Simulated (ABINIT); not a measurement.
# MgF2 (Sellaite): one start, several treatments of the self-energy, part 2 of 2

Aim: compare treatments of exchange, screening and correlation for the gap of MgF2 (Sellaite).

ABINIT 10.8.3; PBE and many-body steps on it, plane waves. Known limits of the many-body steps: not at the basis limit; coarse k mesh.

So far. Step 6 (G0W0, von der Linden-Horsch plasmon pole): Against G0W0 in ABINIT (4×4×4 mesh, 92 bands, screening to 122.5 eV, Godby-Needs plasmon pole), the gap moves by +0.153 eV. Step 7 (G0W0, Engel-Farid plasmon pole): Against G0W0 in ABINIT (4×4×4 mesh, 92 bands, screening to 122.5 eV, Godby-Needs plasmon pole), the gap moves by +0.004 eV.

### Step 8. One-shot SEX

This step: one-shot SEX on PBE, plane waves, norm-conserving pseudopotentials.

Input file run.abi:

```
acell 3*1.0 Angstrom
rprim 
  4.625000000000 0.000000000000 0.000000000000
  0.000000000000 4.625000000000 0.000000000000
  0.000000000000 0.000000000000 3.052000000000
ntypat 2
znucl 12 9
natom 6
typat 1 1 2 2 2 2
xred 
  0.000000000000 0.000000000000 0.000000000000
  0.500000000000 0.500000000000 0.500000000000
  0.303000000000 0.303000000000 0.000000000000
  0.197000000000 0.803000000000 0.500000000000
  0.697000000000 0.697000000000 0.000000000000
  0.803000000000 0.197000000000 0.500000000000
pp_dirpath "pseudos"
pseudos "Mg.upf, F.upf"
ecut 38
ngkpt 4 4 4
nshiftk 1
shiftk 0 0 0
kptopt 1
chksymbreak 0
istwfk *1
occopt 1
irdwfk 1
optdriver 4
nband 92
gwcalctyp 6
ecutsigx 38
symsigma 1
nkptgw 1
kptgw 
  0.0000000000 0.0000000000 0.0000000000
bdgw 
  22 27
ecuteps 4.5
irdscr 1
indata_prefix "in"
outdata_prefix "out"
tmpdata_prefix "tmp"
```

Command:

```console
$ OMP_NUM_THREADS=1 mpirun -n 8 abinit run.abi > log
```

Numbers of over 12 decimals in the logs are rounded to 6 here.

What it wrote:

```text
.Version 10.8.3 of ABINIT. v10.8.2 released Aug 2026.

 Symmetries : space group P4_2/m n m (#136); Bravais tP (primitive tetrag.)
[... echo of the input left out ...]
== DATASET  1 ==================================================================
-   mpi_nproc: 8, omp_nthreads: 1 (-1 if OMP is not activated)

--- !DatasetInfo
iteration_state: {dtset: 1, }
dimensions: {natom: 6, nkpt: 18, mband: 92, nsppol: 1, nspinor: 1, nspden: 1, mpw: 4960, }
cutoff_energies: {ecut:  38.0, pawecutdg:  -1.0, }
[...]
25   7.219 -11.043  -6.580   2.107   1.000   0.000  -4.473   6.570  13.789
       26  12.373 -10.209  -5.029   1.450   1.000   0.000  -3.579   6.630  19.003
       27  12.373 -10.209  -5.029   1.450   1.000   0.000  -3.579   6.630  19.003

== END DATASET(S) ==============================================================
================================================================================

 -outvars: echo values of variables after computation  --------
           etotal      0.0000000000E+00
            nband          92
             nkpt          18
          spgroup         136
 [... the other variables as echoed above ...]

 Calculation completed.
```

It took 6.6 s on 8 MPI ranks of AMD EPYC 7R43, shared host; peak memory 1.5 GiB.

Numbers from this step:

```
quasiparticle gap on the points computed              : 9.097 eV
starting gap on the mesh                              : 7.152 eV
k of the valence top                                  : 0, 0, 0
k of the conduction bottom                            : 0, 0, 0
least direct quasiparticle gap on the computed points : 9.097 eV
```

Against G0W0 in ABINIT (4×4×4 mesh, 92 bands, screening to 122.5 eV, Godby-Needs plasmon pole), the gap moves by −2.065 eV.

### Step 9. One-shot COHSEX

This step: one-shot COHSEX on PBE, plane waves, norm-conserving pseudopotentials.

Changes to run.abi since step 8:

```diff
@@ -29,3 +29,3 @@
 nband 92
-gwcalctyp 6
+gwcalctyp 7
 ecutsigx 38
```

What it wrote:

```text
.Version 10.8.3 of ABINIT. v10.8.2 released Aug 2026.

 Symmetries : space group P4_2/m n m (#136); Bravais tP (primitive tetrag.)
[... echo of the input left out ...]
== DATASET  1 ==================================================================
-   mpi_nproc: 8, omp_nthreads: 1 (-1 if OMP is not activated)

--- !DatasetInfo
iteration_state: {dtset: 1, }
dimensions: {natom: 6, nkpt: 18, mband: 92, nsppol: 1, nspinor: 1, nspden: 1, mpw: 4960, }
cutoff_energies: {ecut:  38.0, pawecutdg:  -1.0, }
[...]
25   7.219 -11.043  -6.580  -3.476   1.000   0.000 -10.056   0.987   8.207
       26  12.373 -10.209  -5.029  -3.799   1.000   0.000  -8.828   1.381  13.754
       27  12.373 -10.209  -5.029  -3.799   1.000   0.000  -8.828   1.381  13.754

== END DATASET(S) ==============================================================
================================================================================

 -outvars: echo values of variables after computation  --------
           etotal      0.0000000000E+00
            nband          92
             nkpt          18
          spgroup         136
 [... the other variables as echoed above ...]

 Calculation completed.
```

The job ended after 7.2 s (8 MPI ranks; peak memory 1.7 GiB).

Numbers from this step:

```yaml
quasiparticle_gap_on_the_points_computed: 12.58 eV
starting_gap_on_the_mesh: 7.152 eV
k_of_the_valence_top: 0, 0, 0
k_of_the_conduction_bottom: 0, 0, 0
least_direct_quasiparticle_gap_on_the_computed_points: 12.58 eV
```

Against G0W0 in ABINIT (4×4×4 mesh, 92 bands, screening to 122.5 eV, Godby-Needs plasmon pole), the gap moves by +1.422 eV.

### Step 10. One-shot Hartree-Fock

This step: one-shot Hartree-Fock on PBE, plane waves, norm-conserving pseudopotentials.

Changes to run.abi since step 9:

```diff
@@ -28,4 +28,4 @@
 optdriver 4
-nband 92
-gwcalctyp 7
+nband 28
+gwcalctyp 5
 ecutsigx 38
@@ -37,4 +37,4 @@
   22 27
-ecuteps 4.5
-irdscr 1
+ixc_sigma 40
+fftgw 31
 indata_prefix "in"
```

What it wrote:

```text
.Version 10.8.3 of ABINIT. v10.8.2 released Aug 2026.

 Symmetries : space group P4_2/m n m (#136); Bravais tP (primitive tetrag.)
[... echo of the input left out ...]
== DATASET  1 ==================================================================
-   mpi_nproc: 8, omp_nthreads: 1 (-1 if OMP is not activated)

--- !DatasetInfo
iteration_state: {dtset: 1, }
dimensions: {natom: 6, nkpt: 18, mband: 28, nsppol: 1, nspinor: 1, nspden: 1, mpw: 4960, }
cutoff_energies: {ecut:  38.0, pawecutdg:  -1.0, }
[...]
25   7.219 -11.043  -6.580   0.000   1.000   0.000  -6.580   4.463  11.682
       26  12.373 -10.209  -5.029   0.000   1.000   0.000  -5.029   5.180  17.553
       27  12.373 -10.209  -5.029   0.000   1.000   0.000  -5.029   5.180  17.553

== END DATASET(S) ==============================================================
================================================================================

 -outvars: echo values of variables after computation  --------
           etotal      0.0000000000E+00
            nband          28
             nkpt          18
          spgroup         136
 [... the other variables as echoed above ...]

 Calculation completed.
```

Run time: 6 s. Hardware: 8 MPI ranks; peak memory 0.4 GiB.

This step gave:

```
quasiparticle gap on the points computed              : 19.42 eV
starting gap on the mesh                              : 7.152 eV
k of the valence top                                  : 0, 0, 0
k of the conduction bottom                            : 0, 0, 0
least direct quasiparticle gap on the computed points : 19.42 eV
```

Against G0W0 in ABINIT (4×4×4 mesh, 92 bands, screening to 122.5 eV, Godby-Needs plasmon pole), the gap moves by +8.256 eV.

### Step 11. Screening, 4×4×4 mesh, 92 bands, screening to 122.5 eV

This step: RPA screening on PBE, plane waves, norm-conserving pseudopotentials.

Changes to run.abi since step 10:

```diff
@@ -27,14 +27,14 @@
 irdwfk 1
-optdriver 4
-nband 28
-gwcalctyp 5
-ecutsigx 38
-symsigma 1
-nkptgw 1
-kptgw 
-  0.0000000000 0.0000000000 0.0000000000
-bdgw 
-  22 27
-ixc_sigma 40
-fftgw 31
+optdriver 3
+nband 92
+ecuteps 4.5
+inclvkb 2
+awtr 1
+symchi 1
+gwcalctyp 2
+nfreqre 16
+freqremax 40 eV
+nfreqim 8
+spmeth 1
+nomegasf 120
 indata_prefix "in"
```

What it wrote:

```text
.Version 10.8.3 of ABINIT. v10.8.2 released Aug 2026.

 Symmetries : space group P4_2/m n m (#136); Bravais tP (primitive tetrag.)
[... echo of the input left out ...]
== DATASET  1 ==================================================================
-   mpi_nproc: 8, omp_nthreads: 1 (-1 if OMP is not activated)

--- !DatasetInfo
iteration_state: {dtset: 1, }
dimensions: {natom: 6, nkpt: 18, mband: 92, nsppol: 1, nspinor: 1, nspden: 1, mpw: 4960, }
cutoff_energies: {ecut:  38.0, pawecutdg:  -1.0, }
electrons: {nelect:   4.80000000E+01, charge:   0.00000000E+00, occopt:   1.00000000E+00, tsmear:   1.00000000E-02, }

 SCREENING: Calculation of the susceptibility and dielectric matrices

 Based on a program developped by R.W. Godby, V. Olevano, G. Onida, and L. Reining.
 Incorporated in ABINIT by V. Olevano, G.-M. Rignanese, and M. Torrent.
.Using double precision arithmetic ; gwpc =  8

[... cell and pseudopotentials left out ...]
--------------------------------------------------------------------------------

 ==== K-mesh for the wavefunctions ====
 Number of points in the irreducible wedge :    18
[... list of points left out ...]
 Together with 16 symmetry operations and time-reversal symmetry
 yields    64 points in the full Brillouin Zone.

 ==== Q-mesh for the screening function ====
 Number of points in the irreducible wedge :    18
[... list of points left out ...]
 Together with 16 symmetry operations and time-reversal symmetry
 yields    64 points in the full Brillouin Zone.

 setmesh: FFT mesh size selected  =    36x   36x   24
          total number of points  =        31104

 vcoul_init : cutoff-mode = AUXILIARY_FUNCTION
 q-points for optical limit:   1
     1)      0.000010    0.000020    0.000030

- screening: taking advantage of time-reversal symmetry
- Maximum band index for partially occupied states nbvw = 24
- Remaining bands to be divided among processors   nbcw = 68
- Number of bands treated by each node ~8

 Number of electrons calculated from density =   48.0000; Expected =   48.0000
 average of density, n =  0.108952
 r_s =    1.2988
 omega_plasma =   31.8401 [eV]

 calculating chi0 at frequencies [eV] :
  1    0.000000E+00    0.000000E+00
  2    2.666667E+00    0.000000E+00
  3    5.333333E+00    0.000000E+00
[...]
23    0.000000E+00    8.109110E+01
 24    0.000000E+00    1.141771E+02

--------------------------------------------------------------------------------
  q-point number  1        q = ( 0.000000, 0.000000, 0.000000) [r.l.u.]
--------------------------------------------------------------------------------
[... chi0 elements left out ...]
  [... further frequencies ...]

 No. of calculated frequencies >  15, stop printing
 For q-point:  0.000010 0.000020 0.000030
  dielectric constant =   1.9395
  dielectric constant without local fields =   2.0290

  Average fulfillment of the sum rule on Im[epsilon] for q-point    1 :     38.12  [%]
[... wings left out ...]
  q-point number  2        q = ( 0.250000, 0.000000, 0.000000) [r.l.u.]
--------------------------------------------------------------------------------
[... chi0 elements left out ...]
  [... further frequencies ...]

 No. of calculated frequencies >  15, stop printing
  Average fulfillment of the sum rule on Im[epsilon] for q-point    2 :     49.66  [%]

 [... 16 further q-points ...]
```

Elapsed: 3.7 min, on 8 MPI ranks; peak memory 4 GiB; 30 min of CPU time.

Numbers from this step:

```
ε∞ with local fields, on this mesh, along the program's q direction : 1.940
the same without local fields                                       : 2.029
plasma frequency                                                    : 31.84 eV
plane waves in the screening matrix                                 : 197
```

### Step 12. G0W0, contour deformation

This step: G0W0 on PBE, plane waves, norm-conserving pseudopotentials.

Changes to run.abi since step 11:

```diff
@@ -27,14 +27,14 @@
 irdwfk 1
-optdriver 3
+optdriver 4
 nband 92
+gwcalctyp 2
+ecutsigx 38
+symsigma 1
+nkptgw 1
+kptgw 
+  0.0000000000 0.0000000000 0.0000000000
+bdgw 
+  22 27
 ecuteps 4.5
-inclvkb 2
-awtr 1
-symchi 1
-gwcalctyp 2
-nfreqre 16
-freqremax 40 eV
-nfreqim 8
-spmeth 1
-nomegasf 120
+irdscr 1
 indata_prefix "in"
```

What it wrote:

```text
.Version 10.8.3 of ABINIT. v10.8.2 released Aug 2026.

 Symmetries : space group P4_2/m n m (#136); Bravais tP (primitive tetrag.)
[... echo of the input left out ...]
== DATASET  1 ==================================================================
-   mpi_nproc: 8, omp_nthreads: 1 (-1 if OMP is not activated)

--- !DatasetInfo
iteration_state: {dtset: 1, }
dimensions: {natom: 6, nkpt: 18, mband: 92, nsppol: 1, nspinor: 1, nspden: 1, mpw: 4960, }
cutoff_energies: {ecut:  38.0, pawecutdg:  -1.0, }
[...]
23  -0.260 -23.179 -30.856   4.831   0.823  -0.215 -25.521  -2.341  -2.601
[...]
27  12.373 -10.209  -5.029  -2.932   0.890  -0.123  -8.208   2.001  14.374
       27   0.000   0.000   0.000  -0.002   0.000   0.000  -0.001  -0.001  -0.001

== END DATASET(S) ==============================================================
================================================================================

 -outvars: echo values of variables after computation  --------
           etotal      0.0000000000E+00
            nband          92
             nkpt          18
          spgroup         136
 [... the other variables as echoed above ...]

 Calculation completed.
```

Run time: 12 s. Hardware: 8 MPI ranks; peak memory 2 GiB; 91 s of CPU time.

Numbers from this step:

```
G0W0 gap on the points computed              : 11.13 eV
starting gap on the mesh                     : 7.152 eV
k of the valence top                         : 0, 0, 0
k of the conduction bottom                   : 0, 0, 0
least direct G0W0 gap on the computed points : 11.13 eV
```

Against G0W0 in ABINIT (4×4×4 mesh, 92 bands, screening to 122.5 eV, Godby-Needs plasmon pole), the gap moves by −0.028 eV.

### Step 13. Screening, 4×4×4 mesh, 92 bands, screening to 122.5 eV

This step: RPA screening on PBE, plane waves, norm-conserving pseudopotentials.

Changes to run.abi since step 12:

```diff
@@ -27,14 +27,11 @@
 irdwfk 1
-optdriver 4
+optdriver 3
 nband 92
-gwcalctyp 2
-ecutsigx 38
-symsigma 1
-nkptgw 1
-kptgw 
-  0.0000000000 0.0000000000 0.0000000000
-bdgw 
-  22 27
 ecuteps 4.5
-irdscr 1
+inclvkb 2
+awtr 1
+symchi 1
+gwcalctyp 1
+nfreqre 0
+nfreqim 16
 indata_prefix "in"
```

What it wrote:

```text
.Version 10.8.3 of ABINIT. v10.8.2 released Aug 2026.

 Symmetries : space group P4_2/m n m (#136); Bravais tP (primitive tetrag.)
[... echo of the input left out ...]
== DATASET  1 ==================================================================
-   mpi_nproc: 8, omp_nthreads: 1 (-1 if OMP is not activated)

--- !DatasetInfo
iteration_state: {dtset: 1, }
dimensions: {natom: 6, nkpt: 18, mband: 92, nsppol: 1, nspinor: 1, nspden: 1, mpw: 4960, }
cutoff_energies: {ecut:  38.0, pawecutdg:  -1.0, }
[...]
No. of calculated frequencies >  15, stop printing
 For q-point:  0.000010 0.000020 0.000030
  dielectric constant =   1.9379
  dielectric constant without local fields =   2.0272

  Average fulfillment of the sum rule on Im[epsilon] for q-point    1 :     38.12  [%]
[... wings left out ...]
  q-point number  2        q = ( 0.250000, 0.000000, 0.000000) [r.l.u.]
--------------------------------------------------------------------------------
[... chi0 elements left out ...]
  [... further frequencies ...]

 No. of calculated frequencies >  15, stop printing
  Average fulfillment of the sum rule on Im[epsilon] for q-point    2 :     49.66  [%]

 [... 16 further q-points ...]
```

Run time: 6.4 min. Hardware: 8 MPI ranks; peak memory 3.4 GiB.

This step gave:

```
ε∞ with local fields, on this mesh, along the program's q direction : 1.938
the same without local fields                                       : 2.027
plasma frequency                                                    : 31.84 eV
plane waves in the screening matrix                                 : 197
```

### Step 14. G0W0, analytic continuation

This step: G0W0 on PBE, plane waves, norm-conserving pseudopotentials.

Changes to run.abi since step 13:

```diff
@@ -27,11 +27,16 @@
 irdwfk 1
-optdriver 3
+optdriver 4
 nband 92
+gwcalctyp 1
+ecutsigx 38
+symsigma 1
+nkptgw 1
+kptgw 
+  0.0000000000 0.0000000000 0.0000000000
+bdgw 
+  22 27
 ecuteps 4.5
-inclvkb 2
-awtr 1
-symchi 1
-gwcalctyp 1
-nfreqre 0
-nfreqim 16
+irdscr 1
+nomegasi 12
+omegasimax 25 eV
 indata_prefix "in"
```

What it wrote:

```text
.Version 10.8.3 of ABINIT. v10.8.2 released Aug 2026.

 Symmetries : space group P4_2/m n m (#136); Bravais tP (primitive tetrag.)
[... echo of the input left out ...]
== DATASET  1 ==================================================================
-   mpi_nproc: 8, omp_nthreads: 1 (-1 if OMP is not activated)

--- !DatasetInfo
iteration_state: {dtset: 1, }
dimensions: {natom: 6, nkpt: 18, mband: 92, nsppol: 1, nspinor: 1, nspden: 1, mpw: 4960, }
cutoff_energies: {ecut:  38.0, pawecutdg:  -1.0, }
[...]
23  -3.903 -23.179 -30.856   4.832   0.823  -0.215 -25.482  -2.303  -6.206
[...]
27   8.729 -10.209  -5.029  -2.921   0.895  -0.117  -8.202   2.007  10.736
       27   0.000   0.000   0.000  -0.008  -0.002  -0.003  -0.013  -0.013  -0.013

== END DATASET(S) ==============================================================
================================================================================

 -outvars: echo values of variables after computation  --------
           etotal      0.0000000000E+00
            nband          92
             nkpt          18
          spgroup         136
 [... the other variables as echoed above ...]

 Calculation completed.
```

The job ended after 12 s (8 MPI ranks; peak memory 1.9 GiB; 93 s of CPU time).

This step gave:

- G0W0 gap on the points computed: 11.07 eV
- starting gap on the mesh: 7.152 eV
- k of the valence top: 0, 0, 0
- k of the conduction bottom: 0, 0, 0
- least direct G0W0 gap on the computed points: 11.07 eV

Against G0W0 in ABINIT (4×4×4 mesh, 92 bands, screening to 122.5 eV, Godby-Needs plasmon pole), the gap moves by −0.089 eV.

### Step 15. Side by side

Times are wall times on 8 MPI ranks of AMD EPYC 7R43, shared host, good to a factor of about two. A run's time includes the screening step that it read.

```
                                     run   mesh  bands  screening cutoff (eV)  DFT gap (eV)  gap on the mesh (eV)  direct (eV)  ε∞ used     time
          G0W0, Godby-Needs plasmon pole  4×4×4     92                  122.5         7.152                11.162       11.162     1.94    2 min
      G0W0, Hybertsen-Louie plasmon pole  4×4×4     92                  122.5         7.152                11.657       11.657     1.94    2 min
G0W0, von der Linden-Horsch plasmon pole  4×4×4     92                  122.5         7.152                11.315       11.315     1.94    2 min
          G0W0, Engel-Farid plasmon pole  4×4×4     92                  122.5         7.152                11.166       11.166     1.94    2 min
                            one-shot SEX  4×4×4     92                  122.5         7.152                 9.097        9.097     1.94  1.9 min
                         one-shot COHSEX  4×4×4     92                  122.5         7.152                12.584       12.584     1.94  1.9 min
                   one-shot Hartree-Fock  4×4×4      -                      -         7.152                19.418       19.418        -      6 s
               G0W0, contour deformation  4×4×4     92                  122.5         7.152                11.134       11.134     1.94  3.9 min
             G0W0, analytic continuation  4×4×4     92                  122.5         7.152                11.073       11.073     1.94  6.6 min
```

### Step 16. Outcome

```yaml
g0w0_godby_needs_plasmon_pole: 11.162 eV
g0w0_hybertsen_louie_plasmon_pole: 11.657 eV
g0w0_von_der_linden_horsch_plasmon_pole: 11.315 eV
g0w0_engel_farid_plasmon_pole: 11.166 eV
one_shot_sex: 9.097 eV
one_shot_cohsex: 12.584 eV
one_shot_hartree_fock: 19.418 eV
g0w0_contour_deformation: 11.134 eV
g0w0_analytic_continuation: 11.073 eV
known_limits: not at the basis limit; coarse k mesh
```

G0W0, Hybertsen-Louie plasmon pole: +0.495 eV against G0W0, Godby-Needs plasmon pole. G0W0, von der Linden-Horsch plasmon pole: +0.153 eV against G0W0, Godby-Needs plasmon pole. G0W0, Engel-Farid plasmon pole: +0.004 eV against G0W0, Godby-Needs plasmon pole. One-shot SEX: −2.065 eV against G0W0, Godby-Needs plasmon pole. One-shot COHSEX: +1.422 eV against G0W0, Godby-Needs plasmon pole. One-shot Hartree-Fock: +8.256 eV against G0W0, Godby-Needs plasmon pole. G0W0, contour deformation: −0.028 eV against G0W0, Godby-Needs plasmon pole. G0W0, analytic continuation: −0.089 eV against G0W0, Godby-Needs plasmon pole. Bare exchange alone opens the gap to 19.42 eV; against G0W0, correlation takes back 8.26 eV. Static COHSEX lies above G0W0: it lacks the factor Z and overstates the Coulomb hole of the filled states. Bands and cutoff are finite, so the gap is not at the basis limit. The miss can reach some tenths of an eV and take either sign; the mesh is an error of its own. In the G0W0 runs levels were corrected at 1 k point alone, so a gap called «on the mesh» is the least over those, and an edge elsewhere would be missed. The 4×4×4 mesh is coarse for this cell, which bears on the long-range parts of exchange and screening.

[Paths, hosts, dates, memory and timing lines, banners, echoed tables and standing remarks are left out of the program output.]

[Logs are printed without paths, hosts, clocks, repeated set-up lines and the standing remarks that a program may print on its own settings, such as how far it seeks lower states.]

[Runs of the session that timed out or met a known fault of the program may be left out.]

[Hosts, paths, dates, database ids (printed as entryN), source tags and the programs' standing remarks are cut or masked in the printed files.]

[G0W0 gaps are taken among the corrected bands and points alone; a level outside them can change the order at an edge.]

[Where the unnamed code stands beside ABINIT at settings called matched, ABINIT's density can come from a denser mesh and the files from another edition; pairs whose starting gaps differed by over 0.03 eV were left out, so agreement reads better than it is.]
